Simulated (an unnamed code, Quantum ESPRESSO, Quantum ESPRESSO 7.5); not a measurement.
**Work-function anisotropy of Pt**

Aim: the work function of the low-index faces of Pt, their order, and how far the functional matters.

Method: plane-wave DFT, PBE, GBRV ultrasoft pseudopotentials (geometry and cross-check by the unnamed code with PAW datasets; geometry under PBE), in Quantum ESPRESSO 7.5.

**Measured values to reproduce.**

“Anisotropic work function of elemental crystals” (2019, arxiv:1902.07811) quotes from earlier work for Pt (clean single-crystal faces): work function of (111) (clean (111) face) 5.91 eV; work function of (100) (clean (100) face, which reconstructs) 5.7 eV; work function of (110) (clean (110) face, which reconstructs) 5.53 eV.

This is a report of a sequence of runs, with most program output left out.

## Step 1: Set-up

The cell holds 5 atoms: 5 Pt. Its edges and angles: a = 2.772 Å, b = 2.772 Å, c = 25.053 Å, α = 90.0°, β = 90.0°, γ = 60.0°. It derives from Pt. Vacuum lies along c.

## Step 2: Geometry from the unnamed code of (111)

The geometry comes first, from a plane-wave PAW code, so that the later runs on this slab share one structure.

input.yaml reads:

```yaml
crystal:
  lattice:
    - [2.7718585823, 0.0, 0.0]
    - [1.3859292911, 2.4004999479, 0.0]
    - [0.0, 0.0, 25.0528522209]
  atoms:
    - { symbol: Pt, position: [0.6666666667, 0.6666666667, 0.3193249188] }
    - { symbol: Pt, position: [0.0, 0.0, 0.4096624594] }
    - { symbol: Pt, position: [0.3333333333, 0.3333333333, 0.5] }
    - { symbol: Pt, position: [0.6666666667, 0.6666666667, 0.5903375406] }
    - { symbol: Pt, position: [0.0, 0.0, 0.6806750812] }
kpoints:
  mp_grid: { grid: [12, 12, 1] }
hamiltonian:
  xc: pbe
scf:
  occupations: { method: fermi_dirac, width: 0.1 }
  convergence: { dr2_threshold: 1.0e-08 }
efield:
  axis: 3
  dipole_correction: true
  ramp_position: 0.97
  ramp_width: 0.04
relax:
  f_tol: 0.01
  constraints: [{ sites: [2] }]
output:
  write_potential: true
  write_density: true
  volumetric_format: npy
```

On the command line:

```
$ dft run input.yaml --threads 4 --pin off --max-ram 8192MiB --backend cpu --events-out ev --progress --plain --runs-dir out
```

Wall time 19 s (4 threads of Arm Neoverse V2, shared host); peak memory 0.52 GiB; 70 s of CPU time.

Step by step:

```tsv
step	energy less that of the first step (eV)	largest force component (eV/Å)
1	0.0000	0.5461
2	-0.0392	0.2982
3	-0.0567	0.0563
4	-0.0572	0.0016
```

Forces are held to the 6 operations that the run works with; a distortion that breaks them can't arise in this run.

The atoms that moved most (Å):

```tsv
atom	dx	dy	dz	length
Pt5	0.000	0.000	0.131	0.131
Pt1	0.000	0.000	-0.131	0.131
Pt4	0.000	0.000	0.050	0.050
Pt2	0.000	0.000	-0.050	0.050
```

The relaxation lowers the energy by 11 meV an atom. Held were the atoms numbered 3; the forces quoted are those on the free ones.

Read from the output:

- free energy: -62614.0413 eV
- energy at zero smearing: -62613.8934 eV
- smearing term TS: 0.2958 eV
- Fermi energy: 7.384 eV
- symmetry operations: 6
- work function of the upper face: 5.729 eV
- work function of the lower face: 5.729 eV
- dipole along the normal: -1.07e-5 e·Å

## Step 3: Self-consistent run of (111), PBE

Both faces of the slab are alike, so a plain periodic cell serves and symmetry is kept.

Level of this step: plane-wave DFT, PBE, GBRV ultrasoft pseudopotentials (Quantum ESPRESSO 7.5).

111.pbe.in reads:

```
&control
  prefix = '111.pbe'
  outdir = './out'
  pseudo_dir = './pseudo'
  calculation = 'scf'
  tprnfor = .true.
/
&system
  ibrav = 0
  nat = 5
  ntyp = 1
  ecutwfc = 40
  ecutrho = 200
  occupations = 'smearing'
  smearing = 'mv'
  degauss = 0.02
/
&electrons
  conv_thr = 1e-07
  mixing_beta = 0.4
  electron_maxstep = 120
  mixing_mode = 'local-TF'
/
ATOMIC_SPECIES
  Pt  195.0840  pt_pbe_v1.4.uspp.F.UPF
CELL_PARAMETERS angstrom
  2.77185858225975 0.00000000002887 0.00000000000000
  1.38592929110487 2.40049994794929 0.00000000000000
  0.00000000000000 0.00000000000000 25.05285222090000
ATOMIC_POSITIONS crystal
  Pt  0.666666666667 0.666666666667 0.314092401501
  Pt  0.000000000000 -0.000000000000 0.407658762936
  Pt  0.333333333333 0.333333333333 0.500000000000
  Pt  0.666666666667 0.666666666667 0.592341263536
  Pt  -0.000000000000 0.000000000000 0.685907669748
K_POINTS automatic
  12 12 1 0 0 0
```

On the command line:

```
$ OMP_NUM_THREADS=1 mpirun -n 4 pw.x -nk 4 -in 111.pbe.in > 111.pbe.out
```

Numbers from this step:

```
free energy  : -14332.0443 eV
Fermi energy : 7.003 eV
```

## Step 4: Potential by pp.x of (111)

plot_num = 11 writes the bare and Hartree potential. It leaves out exchange and correlation, which fade slowly, so it flattens close to the surface.

111.pbe.pot.in reads:

```
&inputpp
  prefix = '111.pbe'
  outdir = './out'
  filplot = '111.pbe.pot.dat'
  plot_num = 11
/
```

On the command line:

```
$ OMP_NUM_THREADS=1 mpirun -n 4 pp.x -in 111.pbe.pot.in > 111.pbe.pot.out
```

Numbers from this step:

* work function of the upper face: 5.739 eV
* slope of the potential above: 1.64e-4 eV/Å
* upper vacuum line continued to the top atoms, over the Fermi level: 5.738 eV
* work function of the lower face: 5.738 eV
* slope of the potential below: -1.57e-4 eV/Å
* lower vacuum line continued to the bottom atoms, over the Fermi level: 5.738 eV

The potential energy, planar mean oscillates, so the rows of the table below give means over windows of 2.32 Å about each position, cut where the curve ends. Its maxima inside the range that stand out by 2 % of the span (Å: eV): 9.0: 0.489, 11.4: -0.0290, 13.7: -0.0287, 16.0: 0.489. Its minima: 7.9: -25.0, 10.2: -25.3, 12.5: -25.4, 14.8: -25.3, 17.2: -25.0.

Electrostatic potential energy of an electron; zero at the Fermi level. The potential energy, planar mean by z; means over each step:

```tsv
z (Å)	potential energy, planar mean (eV)
1.16	5.74
3.48	5.74
5.80	4.84
8.12	-11.4
10.44	-11.9
12.76	-12.0
15.08	-11.8
17.40	-10.9
19.72	5.50
22.04	5.74
24.36	5.74
```

## Step 5: Ground state of (111), PBEsol

The same atoms under a second functional.

Level of this step: plane-wave DFT, PBEsol, GBRV ultrasoft pseudopotentials (Quantum ESPRESSO 7.5).

111.pbesol.in, as its differences from the input of step 3:

```diff
@@ -1,3 +1,3 @@
 &control
-  prefix = '111.pbe'
+  prefix = '111.pbesol'
   outdir = './out'
@@ -24,3 +24,3 @@
 ATOMIC_SPECIES
-  Pt  195.0840  pt_pbe_v1.4.uspp.F.UPF
+  Pt  195.0840  pt_pbesol_v1.4.uspp.F.UPF
 CELL_PARAMETERS angstrom
```

On the command line:

```
$ OMP_NUM_THREADS=1 mpirun -n 4 pw.x -nk 4 -in 111.pbesol.in > 111.pbesol.out
```

Numbers from this step:

| Quantity | Value |
| --- | --- |
| free energy | -14321.9491 eV |
| Fermi energy | 6.850 eV |

## Step 6: Potential by pp.x of (111)

111.pbesol.pot.in reads:

```
&inputpp
  prefix = '111.pbesol'
  outdir = './out'
  filplot = '111.pbesol.pot.dat'
  plot_num = 11
/
```

On the command line:

```
$ OMP_NUM_THREADS=1 mpirun -n 4 pp.x -in 111.pbesol.pot.in > 111.pbesol.pot.out
```

This step gave:

| Property | Result |
| --- | --- |
| work function of the upper face | 5.876 eV |
| slope of the potential above | 1.45e-4 eV/Å |
| upper vacuum line continued to the top atoms, over the Fermi level | 5.876 eV |
| work function of the lower face | 5.876 eV |
| slope of the potential below | -1.46e-4 eV/Å |
| lower vacuum line continued to the bottom atoms, over the Fermi level | 5.876 eV |

On (111) the work function under PBEsol lies +0.14 eV from PBE's.

## Step 7: Geometry from the unnamed code of (100)

Level of this step: plane-wave DFT, PBE, unnamed-code PAW (unnamed code).

input.yaml, the sections that differ from step 2:

```yaml
crystal:
  lattice:
    - [2.7718585823, 0.0, 0.0]
    - [0.0, 2.7718585823, 0.0]
    - [0.0, 0.0, 23.84]
  atoms:
    - { symbol: Pt, position: [0.0, 0.0, 0.3355704698] }
    - { symbol: Pt, position: [0.5, 0.5, 0.4177852349] }
    - { symbol: Pt, position: [0.0, 0.0, 0.5] }
    - { symbol: Pt, position: [0.5, 0.5, 0.5822147651] }
    - { symbol: Pt, position: [0.0, 0.0, 0.6644295302] }
# kpoints, hamiltonian, scf, efield, relax, output: as in step 2
```

On the command line:

```
$ dft run input.yaml --threads 4 --pin off --max-ram 8192MiB --backend cpu --events-out ev --progress --plain --runs-dir out
```

Wall time 25 s (4 threads); peak memory 0.57 GiB; 95 s of CPU time.

Step by step:

```tsv
step	energy less that of the first step (eV)	largest force component (eV/Å)
1	0.0000	0.2551
2	0.0044	0.1988
3	-0.0249	0.0322
4	-0.0250	0.0089
```

Relaxation step 2 was tried and not accepted.

The atoms that moved most (Å):

```tsv
atom	dx	dy	dz	length
Pt5	0.000	0.000	0.074	0.074
Pt1	0.000	0.000	-0.074	0.074
Pt4	0.000	0.000	0.057	0.057
Pt2	0.000	0.000	-0.057	0.057
```

The relaxed structure:

```cif
data_structure
_symmetry_space_group_name_H-M 'P 1'
_symmetry_Int_Tables_number 1
_cell_length_a 2.7719
_cell_length_b 2.7719
_cell_length_c 23.8400
_cell_angle_alpha 90.000
_cell_angle_beta 90.000
_cell_angle_gamma 90.000
_cell_volume 183.17
loop_
_atom_site_label
_atom_site_type_symbol
_atom_site_fract_x
_atom_site_fract_y
_atom_site_fract_z
_atom_site_occupancy
Pt1 Pt 0.00000 0.00000 0.33248 1
Pt2 Pt 0.50000 0.50000 0.41540 1
Pt3 Pt 0.00000 0.00000 0.50000 1
Pt4 Pt 0.50000 0.50000 0.58460 1
Pt5 Pt 0.00000 0.00000 0.66752 1
```

The relaxation lowers the energy by 5 meV an atom. Held were the atoms numbered 3; the forces quoted are those on the free ones.

Read from the output:

- free energy: -62613.4773 eV
- energy at zero smearing: -62613.3376 eV
- smearing term TS: 0.2794 eV
- Fermi energy: 6.237 eV
- symmetry operations: 8
- work function of the upper face: 5.682 eV
- work function of the lower face: 5.683 eV
- dipole along the normal: 2.60e-5 e·Å

## Step 8: Ground state of (100), PBE

Level of this step: plane-wave DFT, PBE, GBRV ultrasoft pseudopotentials (Quantum ESPRESSO 7.5).

100.pbe.in reads:

```
&control
  prefix = '100.pbe'
  outdir = './out'
  pseudo_dir = './pseudo'
  calculation = 'scf'
  tprnfor = .true.
/
&system
  ibrav = 0
  nat = 5
  ntyp = 1
  ecutwfc = 40
  ecutrho = 200
  occupations = 'smearing'
  smearing = 'mv'
  degauss = 0.02
/
&electrons
  conv_thr = 1e-07
  mixing_beta = 0.4
  electron_maxstep = 120
  mixing_mode = 'local-TF'
/
ATOMIC_SPECIES
  Pt  195.0840  pt_pbe_v1.4.uspp.F.UPF
CELL_PARAMETERS angstrom
  2.77185858230000 0.00000000000000 0.00000000000000
  0.00000000000000 2.77185858230000 0.00000000000000
  0.00000000000000 0.00000000000000 23.84000000000000
ATOMIC_POSITIONS crystal
  Pt  0.000000000000 0.000000000000 0.332476506582
  Pt  0.500000000000 0.500000000000 0.415398505219
  Pt  0.000000000000 0.000000000000 0.500000000000
  Pt  0.500000000000 0.500000000000 0.584601508662
  Pt  0.000000000000 0.000000000000 0.667523540483
K_POINTS automatic
  12 12 1 0 0 0
```

On the command line:

```
$ OMP_NUM_THREADS=1 mpirun -n 4 pw.x -nk 4 -in 100.pbe.in > 100.pbe.out
```

Read from the output:

* free energy: -14331.4837 eV
* Fermi energy: 5.880 eV

## Step 9: Electrostatic potential of (100)

100.pbe.pot.in reads:

```
&inputpp
  prefix = '100.pbe'
  outdir = './out'
  filplot = '100.pbe.pot.dat'
  plot_num = 11
/
```

On the command line:

```
$ OMP_NUM_THREADS=1 mpirun -n 4 pp.x -in 100.pbe.pot.in > 100.pbe.pot.out
```

Numbers from this step:

```
work function of the upper face                                       : 5.706 eV
slope of the potential above                                          : 1.85e-4 eV/Å
upper vacuum line continued to the top atoms, over the Fermi level    : 5.705 eV
work function of the lower face                                       : 5.706 eV
slope of the potential below                                          : -9.71e-5 eV/Å
lower vacuum line continued to the bottom atoms, over the Fermi level : 5.705 eV
```

The potential energy, planar mean oscillates, so the rows of the table below give means over windows of 1.99 Å about each position, cut where the curve ends. Its maxima inside the range that stand out by 2 % of the span (Å: eV): 8.9: -2.10, 10.9: -1.96, 12.9: -1.96, 14.9: -2.10. Its minima: 7.9: -20.9, 9.9: -21.2, 11.9: -21.3, 13.9: -21.2, 15.9: -20.9.

Electrostatic potential energy of an electron; zero at the Fermi level. Table of potential energy, planar mean by z; means over each step:

```tsv
z (Å)	potential energy, planar mean (eV)
0.99	5.71
2.98	5.71
4.97	5.66
6.96	-3.60
8.95	-12.0
10.94	-11.8
12.93	-11.8
14.92	-12.0
16.91	-3.08
18.90	5.66
20.89	5.71
22.88	5.71
```

## Step 10: Self-consistent run of (100), PBEsol

Level of this step: plane-wave DFT, PBEsol, GBRV ultrasoft pseudopotentials (Quantum ESPRESSO 7.5).

100.pbesol.in, as its differences from the input of step 8:

```diff
@@ -1,3 +1,3 @@
 &control
-  prefix = '100.pbe'
+  prefix = '100.pbesol'
   outdir = './out'
@@ -24,3 +24,3 @@
 ATOMIC_SPECIES
-  Pt  195.0840  pt_pbe_v1.4.uspp.F.UPF
+  Pt  195.0840  pt_pbesol_v1.4.uspp.F.UPF
 CELL_PARAMETERS angstrom
```

On the command line:

```
$ OMP_NUM_THREADS=1 mpirun -n 4 pw.x -nk 4 -in 100.pbesol.in > 100.pbesol.out
```

Numbers from this step:

| Property | Result |
| --- | --- |
| free energy | -14321.3161 eV |
| Fermi energy | 5.733 eV |

## Step 11: Electrostatic potential of (100)

100.pbesol.pot.in reads:

```
&inputpp
  prefix = '100.pbesol'
  outdir = './out'
  filplot = '100.pbesol.pot.dat'
  plot_num = 11
/
```

On the command line:

```
$ OMP_NUM_THREADS=1 mpirun -n 4 pp.x -in 100.pbesol.pot.in > 100.pbesol.pot.out
```

Read from the output:

* work function of the upper face: 5.834 eV
* slope of the potential above: 1.70e-4 eV/Å
* upper vacuum line continued to the top atoms, over the Fermi level: 5.833 eV
* work function of the lower face: 5.834 eV
* slope of the potential below: -8.57e-5 eV/Å
* lower vacuum line continued to the bottom atoms, over the Fermi level: 5.833 eV

On (100) the work function under PBEsol lies +0.13 eV from PBE's.

## Step 12: Relaxation with the unnamed code of (110)

Level of this step: plane-wave DFT, PBE, unnamed-code PAW (unnamed code).

System of this step: Pt(110), 7 layers. The cell holds 7 atoms: 7 Pt. Its edges and angles: a = 3.920 Å, b = 2.772 Å, c = 24.316 Å, α = 90.0°, β = 90.0°, γ = 90.0°. It derives from Pt. Vacuum lies along c.

input.yaml, the sections that differ from step 7:

```yaml
crystal:
  lattice:
    - [3.92, 0.0, 0.0]
    - [0.0, 2.7718585823, 0.0]
    - [0.0, 0.0, 24.3155757468]
  atoms:
    - { symbol: Pt, position: [0.0, 0.0, 0.3290072209] }
    - { symbol: Pt, position: [0.5, 0.5, 0.3860048139] }
    - { symbol: Pt, position: [0.0, 0.0, 0.443002407] }
    - { symbol: Pt, position: [0.5, 0.5, 0.5] }
    - { symbol: Pt, position: [0.0, 0.0, 0.556997593] }
    - { symbol: Pt, position: [0.5, 0.5, 0.6139951861] }
    - { symbol: Pt, position: [0.0, 0.0, 0.6709927791] }
kpoints:
  mp_grid: { grid: [8, 12, 1] }
relax:
  f_tol: 0.01
  constraints: [{ sites: [2, 3, 4] }]
# hamiltonian, scf, efield, output: as in step 7
```

On the command line:

```
$ dft run input.yaml --threads 4 --pin off --max-ram 8192MiB --backend cpu --events-out ev --progress --plain --runs-dir out
```

Wall time 66 s (4 threads); peak memory 0.94 GiB; 4.3 min of CPU time.

Step by step:

```tsv
step	energy less that of the first step (eV)	largest force component (eV/Å)
1	0.0000	1.1656
2	-0.1557	0.2727
3	-0.1692	0.0357
4	-0.1694	0.0051
```

The atoms that moved most (Å):

```tsv
atom	dx	dy	dz	length
Pt2	0.000	0.000	-0.150	0.150
Pt6	0.000	0.000	0.150	0.150
Pt7	0.000	0.000	-0.012	0.012
Pt1	0.000	0.000	0.012	0.012
```

The relaxed structure:

```cif
data_structure
_symmetry_space_group_name_H-M 'P 1'
_symmetry_Int_Tables_number 1
_cell_length_a 3.9200
_cell_length_b 2.7719
_cell_length_c 24.3156
_cell_angle_alpha 90.000
_cell_angle_beta 90.000
_cell_angle_gamma 90.000
_cell_volume 264.21
loop_
_atom_site_label
_atom_site_type_symbol
_atom_site_fract_x
_atom_site_fract_y
_atom_site_fract_z
_atom_site_occupancy
Pt1 Pt 0.00000 0.00000 0.32950 1
Pt2 Pt 0.50000 0.50000 0.37984 1
Pt3 Pt 0.00000 0.00000 0.44300 1
Pt4 Pt 0.50000 0.50000 0.50000 1
Pt5 Pt 0.00000 0.00000 0.55700 1
Pt6 Pt 0.50000 0.50000 0.62016 1
Pt7 Pt 0.00000 0.00000 0.67050 1
```

The relaxation lowers the energy by 24 meV an atom. Held were the atoms numbered 3, 4 and 5; the forces quoted are those on the free ones.

Read from the output:

| Item | Value |
| --- | --- |
| free energy | -87658.7653 eV |
| energy at zero smearing | -87658.5610 eV |
| smearing term TS | 0.4086 eV |
| Fermi energy | 6.135 eV |
| symmetry operations | 4 |
| work function of the upper face | 5.273 eV |
| work function of the lower face | 5.273 eV |
| dipole along the normal | 3.97e-7 e·Å |

## Step 13: SCF with pw.x of (110), PBE

Level of this step: plane-wave DFT, PBE, GBRV ultrasoft pseudopotentials (Quantum ESPRESSO 7.5).

110.pbe.in reads:

```
&control
  prefix = '110.pbe'
  outdir = './out'
  pseudo_dir = './pseudo'
  calculation = 'scf'
  tprnfor = .true.
/
&system
  ibrav = 0
  nat = 7
  ntyp = 1
  ecutwfc = 40
  ecutrho = 200
  occupations = 'smearing'
  smearing = 'mv'
  degauss = 0.02
/
&electrons
  conv_thr = 1e-07
  mixing_beta = 0.4
  electron_maxstep = 120
  mixing_mode = 'local-TF'
/
ATOMIC_SPECIES
  Pt  195.0840  pt_pbe_v1.4.uspp.F.UPF
CELL_PARAMETERS angstrom
  3.92000000000000 0.00000000000000 0.00000000000000
  0.00000000000000 2.77185858230000 0.00000000000000
  0.00000000000000 0.00000000000000 24.31557574680000
ATOMIC_POSITIONS crystal
  Pt  0.000000000000 0.000000000000 0.329503423179
  Pt  0.500000000000 0.500000000000 0.379837643954
  Pt  0.000000000000 0.000000000000 0.443002407000
  Pt  0.500000000000 0.500000000000 0.500000000000
  Pt  0.000000000000 0.000000000000 0.556997593000
  Pt  0.500000000000 0.500000000000 0.620162303824
  Pt  0.000000000000 -0.000000000000 0.670496480486
K_POINTS automatic
  8 12 1 0 0 0
```

On the command line:

```
$ OMP_NUM_THREADS=1 mpirun -n 4 pw.x -nk 4 -in 110.pbe.in > 110.pbe.out
```

This step gave:

```
free energy  : -20063.9714 eV
Fermi energy : 5.795 eV
```

(Continued in part 2 of 2.)

[Logs are printed without paths, hosts, clocks, repeated set-up lines and the standing remarks that a program may print on its own settings, such as how far it seeks lower states.]

[Hosts, paths, dates, database ids (printed as entryN), source tags and the programs' standing remarks are cut or masked in the printed files.]

[Maps of the electrostatic potential energy from the unnamed code leave out the sawtooth potential of an applied field or a dipole correction, so their vacuum need not be flat; planar profiles and work functions include it.]
